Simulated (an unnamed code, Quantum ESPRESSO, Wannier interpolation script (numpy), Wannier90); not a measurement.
# AlFe3: anomalous Hall and Nernst conductivities from Wannier functions, part 3 of 4

How large a transverse current does the Berry curvature of AlFe3 drive, and how does it follow the filling?

Quantum ESPRESSO and Wannier90; PBE, plane waves, spinors with spin–orbit coupling; Wannier interpolation.

So far. Step 2 (Self-consistent run): The run ends ferromagnetic, in the typed pattern.

### 9. Sums over the zone

Level of this step: Wannier interpolation of PBE plane-wave DFT on spinors with spin-orbit coupling, PseudoDojo norm-conserving fully relativistic potentials; rigid bands, intrinsic parts; majority spin along the axis (Wannier interpolation script (numpy)).

The Berry curvature peaks sharply where spin–orbit coupling splits states near the Fermi energy, so the sum is repeated on finer meshes, and a temperature smooths the occupation step.

A script takes Wannier90's subspace and gauge as they are, with no iterations of its own, and reads the exact spin matrices. Pairs of states closer than 0.02 eV are damped in the spin and orbital sums (the key broadening serves the optics alone). Meshes are rounded to multiples of the Wannier mesh, and the results are averaged over the point group, which imposes its zeros and equalities. Vectors are given as (σ_yz, σ_zx, σ_xy). The axis is that of the majority spin, which the programs print as a positive magnetization (up less down electrons); the magnetic moment of electrons points against their spin, so papers that count along it give the other sign.

berry.in

```
seed = w
model = wannier90
reduce_mesh = true
fermi_energy = 15.84452
temperature = 300
threads = 16
electrons = 27
moments = 0.000 0.000 -0.098  0.000 0.000 2.469  -0.000 -0.000 2.144  -0.000 -0.000 2.144
meshes = 28 28 28  64 64 64  96 96 96
outer_window = 6.01 59.04
frozen_window = 6.01 18.84
broadening = 0.2
plane = -0.0 -0.5 -0.5  0 1 0  0 0 1
plane_points = 61
node_window = 0.2
node_mesh = 10
```

Launch:

```bash
> python berry.py berry.in
```

The program printed:

```text
Wannier interpolation of Berry-phase quantities

 bands 126, functions 62, k-points 64 (4 4 4), neighbours 8
 states in the outer window: 113 to 124; frozen: 32 to 38
 subspace: Omega_I = 38.8323 A^2 [...]; least singular value of the projections 2.65e-01; [...]; share on the trial orbitals 0.9781
 total spread 70.2893 A^2
   n      centre (A)                     spread (A^2)
   1    0.0000    0.0000    0.0000     1.2994
   2    0.0000    0.0000    0.0000     1.2870
   3    0.0000    0.0000    0.0000     1.3179
   4    0.0000    0.0000    0.0000     1.2900
   5    0.0000    0.0000    0.0000     1.3179
   6    0.0000    0.0000    0.0000     1.2900
[...]
sums are averaged over 16 operations of the point group (8 with time reversal)
 Fermi level of the model for 27 electrons at 300 K: 15.8156 eV (-29 meV from the typed one)
 model ready after 14 s

 anomalous Hall conductivity at the Fermi level (S/cm)
   mesh            T = 0: yz          zx          xy    |  T: yz          zx          xy       seconds   points summed
   28   28   28          0.0         0.0      -733.5  |         0.0         0.0      -619.9      16.3     21952
   64   64   64          0.0         0.0      -726.4  |         0.0         0.0      -572.3      16.6     22336
   96   96   96          0.0         0.0      -604.1  |         0.0         0.0      -651.3      47.8     68032
 mesh 28 28 28: spin Hall z:xy x:yz y:zx    -175.2      54.2     115.7; orbital    1884.8    1911.1    1895.2; Nernst   0.000   0.000  -3.619
 mesh 64 64 64: spin Hall z:xy x:yz y:zx    -179.0      42.9     112.9; orbital    1878.9    1904.8    1887.8; Nernst   0.000   0.000  -3.586
 mesh 96 96 96: spin Hall z:xy x:yz y:zx    -178.7      51.7     116.4; orbital    1879.0    1905.6    1889.0; Nernst   0.000   0.000  -3.516
 largest part removed by the averaging on the shifted mesh 28 28 28 (noise of model and mesh): ahc 31, shc 21, ohc 4

 at the Fermi level, T = 300 K: states below 27.000, density of states 4.125 /eV a cell
 anomalous Nernst conductivity yz zx xy (A/(m K)):     0.000     0.000    -3.516
 plasma energies xx yy zz (eV):    4.575    4.575    4.572
 spin moment of the model (muB):    0.000    0.000    6.405
 orbital moment about the atoms (muB):   0.0000   0.0000   0.2368
 spin Hall conductivity ((hbar/e) S/cm); rows current, columns field
   x         0.0        0.0        0.0
             0.0        0.0       51.7
             0.0     -116.4        0.0
   y         0.0        0.0      -51.7
             0.0        0.0        0.0
           116.4        0.0        0.0
   z         0.0     -178.7        0.0
           178.7        0.0        0.0
             0.0        0.0        0.0
 orbital (atom-centred) Hall conductivity ((hbar/e) S/cm); rows current, columns field
   x         0.0        0.0        0.0
             0.0        0.0     1905.6
             0.0    -1889.0        0.0
   y         0.0        0.0    -1905.6
             0.0        0.0        0.0
          1889.0        0.0        0.0
   z         0.0     1879.0        0.0
         -1879.0        0.0        0.0
             0.0        0.0        0.0
[...]
curvature map on 61 x 61 points: largest |Omega| x y z (A^2)      469.7      612.6      792.5

 touching points of neighbouring bands within 0.2 eV: 40 found (18 s; the search isn't exhaustive)
    k (fractional)              lower band  E-EF (eV)  Chern number
  -0.0096   0.3297   0.3202       26       0.104 line or unresolved
   0.3297  -0.0096   0.3202       26       0.104 line or unresolved
   0.3116  -0.2899   0.0217       26      -0.187 line or unresolved
  -0.2899   0.3116   0.0217       26      -0.187 line or unresolved
  -0.3824   0.0224  -0.3599       26       0.023 line or unresolved
   0.0224  -0.3824  -0.3599       26       0.023 line or unresolved
   0.2803  -0.3226   0.0000       27      -0.183 line or unresolved
  -0.3226   0.2803   0.0000       27      -0.183 line or unresolved
   0.2663   0.2663  -0.4056       26      -0.186 line or unresolved
   0.4306  -0.1608   0.0000       27      -0.146 line or unresolved
  -0.1608   0.4306   0.0000       27      -0.146 line or unresolved
   0.3174  -0.4820  -0.1645       28      -0.181 line or unresolved
  -0.4820   0.3174  -0.1645       28      -0.181 line or unresolved
   0.1968   0.4410   0.0000       27      -0.049 line or unresolved
   0.4410   0.1968   0.0000       27      -0.049 line or unresolved
   0.4229   0.4049   0.0000       28       0.047 line or unresolved
   0.3909   0.0272   0.4182       26       0.013 line or unresolved
   0.0272   0.3909   0.4182       26       0.013 line or unresolved
   0.4328   0.4328   0.2871       26      -0.071 line or unresolved
  -0.3045  -0.4895   0.2060       28      -0.189 line or unresolved
  -0.4895  -0.3045   0.2060       28      -0.189 line or unresolved
  -0.4842   0.2550  -0.2292       29      -0.125 line or unresolved
   0.2550  -0.4842  -0.2292       29      -0.125 line or unresolved
  -0.2605   0.4815   0.2210       29      -0.120 line or unresolved
   0.4815  -0.2605   0.2210       29      -0.120 line or unresolved
   0.4602  -0.4691  -0.0707       29      -0.024 line or unresolved
  -0.4691   0.4602  -0.0707       29      -0.024 line or unresolved
  -0.1608  -0.1608   0.4085       27      -0.146 line or unresolved
   0.3226   0.3226  -0.3971       27      -0.183 line or unresolved
   0.0325  -0.4503   0.1038       28      -0.064 line or unresolved
  -0.4503   0.0325   0.1038       28      -0.064 line or unresolved
  -0.1968  -0.1968   0.2442       27      -0.049 line or unresolved
   0.4581  -0.3535   0.1045       29      -0.081 line or unresolved
  -0.3535   0.4581   0.1045       29      -0.081 line or unresolved
  -0.2663   0.3281   0.0000       26      -0.186 line or unresolved
   0.3282  -0.2663   0.0000       26      -0.186 line or unresolved
   0.4125   0.4125   0.0000       27       0.050 line or unresolved
  -0.3905   0.2952   0.3143       27      -0.170 line or unresolved
   0.2952  -0.3905   0.3143       27      -0.170 line or unresolved
  -0.3226  -0.3226   0.3971       27      -0.183 line or unresolved

 done after 125 s
```

It took 2.1 min on 16 threads of Intel Xeon 6975P-C (Granite Rapids), shared host; peak memory 0.99 GiB.

Counting electrons on the dense mesh moves the Fermi energy by -29 meV from the typed one; the mesh and smearing of the self-consistent run and the miss of the model all enter. All sums of the script use the moved value.

The model follows the run's bands within 1.5 eV of the Fermi energy to 12 meV r.m.s. and 104 meV at worst, inside the 50 and 400 meV that were set as limits.

On the meshes from coarse to fine the Hall conductivity along the spin axis at 300 K reads -620, -572 and -651 S/cm. The last step changes it by about 12 %, so the sum is not converged.

On the meshes from coarse to fine the spin Hall component z:xy at 300 K reads -175, -179 and -179 (hbar/e) S/cm. The last step changes it by under 1 %, so at the Fermi energy the sum has settled for this model.

T = 300 K, mesh [96, 96, 96]. Anomalous Hall conductivity, xy against shift of the Fermi energy, zero at the neutral filling:

shift of the Fermi energy (eV), anomalous Hall conductivity, xy (S/cm) and a bar from the least value:
```
    -1.50       -416 ################
    -1.35        225 ##############################
    -1.20       -267 ###################
    -1.05       -146 ######################
    -0.95        -92 #######################
    -0.80       -614 ###########
    -0.65      -1117 
    -0.50      -1032 ##
    -0.35       -810 #######
    -0.20       -395 ################
    -0.05       -870 ######
     0.00       -651 ##########
     0.05       -378 #################
     0.20        -62 ########################
     0.35        -63 ########################
     0.50       -148 ######################
     0.65       -193 #####################
     0.80       -114 ######################
     0.95        -88 #######################
     1.05       -103 #######################
     1.20       -204 ####################
     1.35       -300 ##################
     1.50       -424 ###############
```

T = 300 K, mesh [96, 96, 96]. Anomalous Nernst conductivity, xy against shift of the Fermi energy, zero at the neutral filling:

| shift of the Fermi energy (eV) | anomalous Nernst conductivity, xy (A/(m K)) |
| --- | --- |
| -1.50 | 1.05 |
| -1.40 | -5.23 |
| -1.30 | 3.01 |
| -1.20 | 2.77 |
| -1.10 | -2.56 |
| -1.00 | -0.136 |
| -0.90 | 2.13 |
| -0.80 | 2.95 |
| -0.65 | 3.71 |
| -0.55 | -2.88 |
| -0.45 | -1.23 |
| -0.35 | -1.16 |
| -0.25 | -1.96 |
| -0.15 | 4.40 |
| -0.05 | -2.16 |
| 0.00 | -3.52 |
| 0.05 | -3.50 |
| 0.15 | -0.922 |
| 0.25 | -0.074 |
| 0.35 | 0.354 |
| 0.45 | 0.32 |
| 0.55 | 0.418 |
| 0.65 | -0.4 |
| 0.80 | -0.491 |
| 0.90 | 0.033 |
| 1.00 | 0.143 |
| 1.10 | 0.312 |
| 1.20 | 1.10 |
| 1.30 | -0.015 |
| 1.40 | -0.897 |
| 1.50 | 2.23 |

Bands and moments of 0 K. Table of anomalous Nernst conductivity, xy by T:

| T (K) | anomalous Nernst conductivity, xy (A/(m K)) |
| --- | --- |
| 50 | -0.394 |
| 100 | -0.608 |
| 150 | -1.59 |
| 200 | -2.46 |
| 300 | -3.52 |
| 400 | -3.90 |
| 500 | -3.94 |

T = 300 K, mesh [96, 96, 96]. Table of spin Hall conductivity, z:xy by shift of the Fermi energy, zero at the neutral filling:

| shift of the Fermi energy (eV) | spin Hall conductivity, z:xy ((hbar/e) S/cm) |
| --- | --- |
| -1.50 | 16.2 |
| -1.40 | 13.1 |
| -1.30 | -132 |
| -1.20 | -88.7 |
| -1.10 | 29.6 |
| -1.00 | -5.4 |
| -0.90 | 25.3 |
| -0.80 | 145 |
| -0.65 | 353 |
| -0.55 | 395 |
| -0.45 | -84.3 |
| -0.35 | -215 |
| -0.25 | -62.6 |
| -0.15 | -244 |
| -0.05 | -301 |
| 0.00 | -179 |
| 0.05 | -94.1 |
| 0.15 | -23.9 |
| 0.25 | -4.4 |
| 0.35 | 6.5 |
| 0.45 | 9.7 |
| 0.55 | 9.9 |
| 0.65 | 44.2 |
| 0.80 | 66.9 |
| 0.90 | 36.3 |
| 1.00 | 41.4 |
| 1.10 | 50.2 |
| 1.20 | 63 |
| 1.30 | 100 |
| 1.40 | 203 |
| 1.50 | 274 |

The orbital current is built from atom-centred L of all projected shells; its size, and at times its sign, hang on that choice and on the model.

T = 300 K, mesh [96, 96, 96]. Table of orbital Hall conductivity, z:xy by shift of the Fermi energy, zero at the neutral filling:

| shift of the Fermi energy (eV) | orbital Hall conductivity, z:xy ((hbar/e) S/cm) |
| --- | --- |
| -1.50 | 3523 |
| -1.40 | 3555 |
| -1.35 | 3525 |
| -1.25 | 3362 |
| -1.20 | 3652 |
| -1.10 | 4096 |
| -1.00 | 4239 |
| -0.95 | 4055 |
| -0.85 | 3310 |
| -0.75 | 2743 |
| -0.70 | 2470 |
| -0.60 | 2142 |
| -0.55 | 2009 |
| -0.45 | 1708 |
| -0.35 | 1673 |
| -0.30 | 1732 |
| -0.20 | 1880 |
| -0.10 | 1908 |
| -0.05 | 1883 |
| 0.00 | 1879 |
| 0.05 | 1875 |
| 0.10 | 1870 |
| 0.20 | 1863 |
| 0.30 | 1850 |
| 0.35 | 1841 |
| 0.45 | 1832 |
| 0.55 | 1856 |
| 0.60 | 1871 |
| 0.70 | 1871 |
| 0.75 | 1873 |
| 0.85 | 1876 |
| 0.95 | 1877 |
| 1.00 | 1869 |
| 1.10 | 1846 |
| 1.20 | 1812 |
| 1.25 | 1774 |
| 1.35 | 1708 |
| 1.40 | 1698 |
| 1.50 | 1570 |

Sign(Ω) log10(1 + |Ω|/Å²), Ω along z of the filled states over k along [0.0, 1.0, 0.0] and k along [0.0, 0.0, 1.0].

Ten even steps from '_' (-0.75) to '@' (1.33), each cell a mean:
```
==----==--========++**##==----==++****++==========--========
------==========++**%%--::--**++++****++==++++++++**@@__--==
================++++..__==##==::++####++++%%##****++==##++==
----============--::==++++============================##----
============------++========--------================****====
==========----========------------------============####====
==++**++----++======----------------------==========##**====
++####..::++====------------------------------========**==++
##==--__**++==----------------------------------====**%%==**
----__%%++==------------------------------------====**##++++
--++++++====------------------------------------====----##--
--##----====------------------------------------====++++++--
++++##**====------------------------------------==++%%__----
**==%%**====----------------------------------==++**__--==##
++==**========------------------------------====++::..####++
====**##==========----------------------======++----++**++==
====####============------------------========----==========
====****================--------========++------============
----##============================++++==::--============----
==++##==++****##%%++++####++::==##==__..++++================
==--__@@**++++++++==++****++++**--::--%%**++==========------
========--==========++****++==----==##**++========--==----==
```
Columns: k along [0.0, 1.0, 0.0] from -0.5 to 0.5; rows upwards: k along [0.0, 0.0, 1.0] from -0.5 to 0.5.

Touching points found near the Fermi energy:

| k1 | k2 | k3 | lower band of the model | E - EF (eV) | Chern number (0: line or unresolved) |
| --- | --- | --- | --- | --- | --- |
| -0.0096 | 0.3297 | 0.3202 | 26 | 0.104 | 0 |
| 0.3297 | -0.0096 | 0.3202 | 26 | 0.104 | 0 |
| 0.3116 | -0.2899 | 0.0217 | 26 | -0.187 | 0 |
| -0.2899 | 0.3116 | 0.0217 | 26 | -0.187 | 0 |
| -0.3824 | 0.0224 | -0.3599 | 26 | 0.023 | 0 |
| 0.0224 | -0.3824 | -0.3599 | 26 | 0.023 | 0 |
| 0.2803 | -0.3226 | 0 | 27 | -0.183 | 0 |
| -0.3226 | 0.2803 | 0 | 27 | -0.183 | 0 |
| 0.2663 | 0.2663 | -0.4056 | 26 | -0.186 | 0 |
| 0.4306 | -0.1608 | 0 | 27 | -0.146 | 0 |
| -0.1608 | 0.4306 | 0 | 27 | -0.146 | 0 |
| 0.3174 | -0.482 | -0.1645 | 28 | -0.181 | 0 |
| -0.482 | 0.3174 | -0.1645 | 28 | -0.181 | 0 |
| 0.1968 | 0.441 | 0 | 27 | -0.049 | 0 |
| 0.441 | 0.1968 | 0 | 27 | -0.049 | 0 |
| 0.4229 | 0.4049 | 0 | 28 | 0.047 | 0 |
| 0.3909 | 0.0272 | 0.4182 | 26 | 0.013 | 0 |
| 0.0272 | 0.3909 | 0.4182 | 26 | 0.013 | 0 |
| 0.4328 | 0.4328 | 0.2871 | 26 | -0.071 | 0 |
| -0.3045 | -0.4895 | 0.206 | 28 | -0.189 | 0 |
| -0.4895 | -0.3045 | 0.206 | 28 | -0.189 | 0 |
| -0.4842 | 0.255 | -0.2292 | 29 | -0.125 | 0 |
| 0.255 | -0.4842 | -0.2292 | 29 | -0.125 | 0 |
| -0.2605 | 0.4815 | 0.221 | 29 | -0.12 | 0 |
| 0.4815 | -0.2605 | 0.221 | 29 | -0.12 | 0 |
| 0.4602 | -0.4691 | -0.0707 | 29 | -0.024 | 0 |
| -0.4691 | 0.4602 | -0.0707 | 29 | -0.024 | 0 |
| -0.1608 | -0.1608 | 0.4085 | 27 | -0.146 | 0 |
| 0.3226 | 0.3226 | -0.3971 | 27 | -0.183 | 0 |
| 0.0325 | -0.4503 | 0.1038 | 28 | -0.064 | 0 |
| -0.4503 | 0.0325 | 0.1038 | 28 | -0.064 | 0 |
| -0.1968 | -0.1968 | 0.2442 | 27 | -0.049 | 0 |
| 0.4581 | -0.3535 | 0.1045 | 29 | -0.081 | 0 |
| -0.3535 | 0.4581 | 0.1045 | 29 | -0.081 | 0 |
| -0.2663 | 0.3281 | 0 | 26 | -0.186 | 0 |
| 0.3282 | -0.2663 | 0 | 26 | -0.186 | 0 |
| 0.4125 | 0.4125 | 0 | 27 | 0.05 | 0 |
| -0.3905 | 0.2952 | 0.3143 | 27 | -0.17 | 0 |
| 0.2952 | -0.3905 | 0.3143 | 27 | -0.17 | 0 |
| -0.3226 | -0.3226 | 0.3971 | 27 | -0.183 | 0 |

[end of part 3 of 4]

[Logs and program files are shortened in this print: banners, set-up blocks, solver, clock and traceback lines can be left out without a mark of their own.]

[Logs are printed without paths, hosts, clocks, repeated set-up lines and the standing remarks that a program may print on its own settings, such as how far it seeks lower states.]

[Hosts, paths, dates, database ids (printed as entryN), source tags and the programs' standing remarks are cut or masked in the printed files.]

[Where a cell is said to come from a database of computed structures, the database is the Materials Project.]

[Lattice constants of own cells that a recipe calls measured were typed without a cited source.]

[This study's Quantum ESPRESSO runs used version 7.5.]
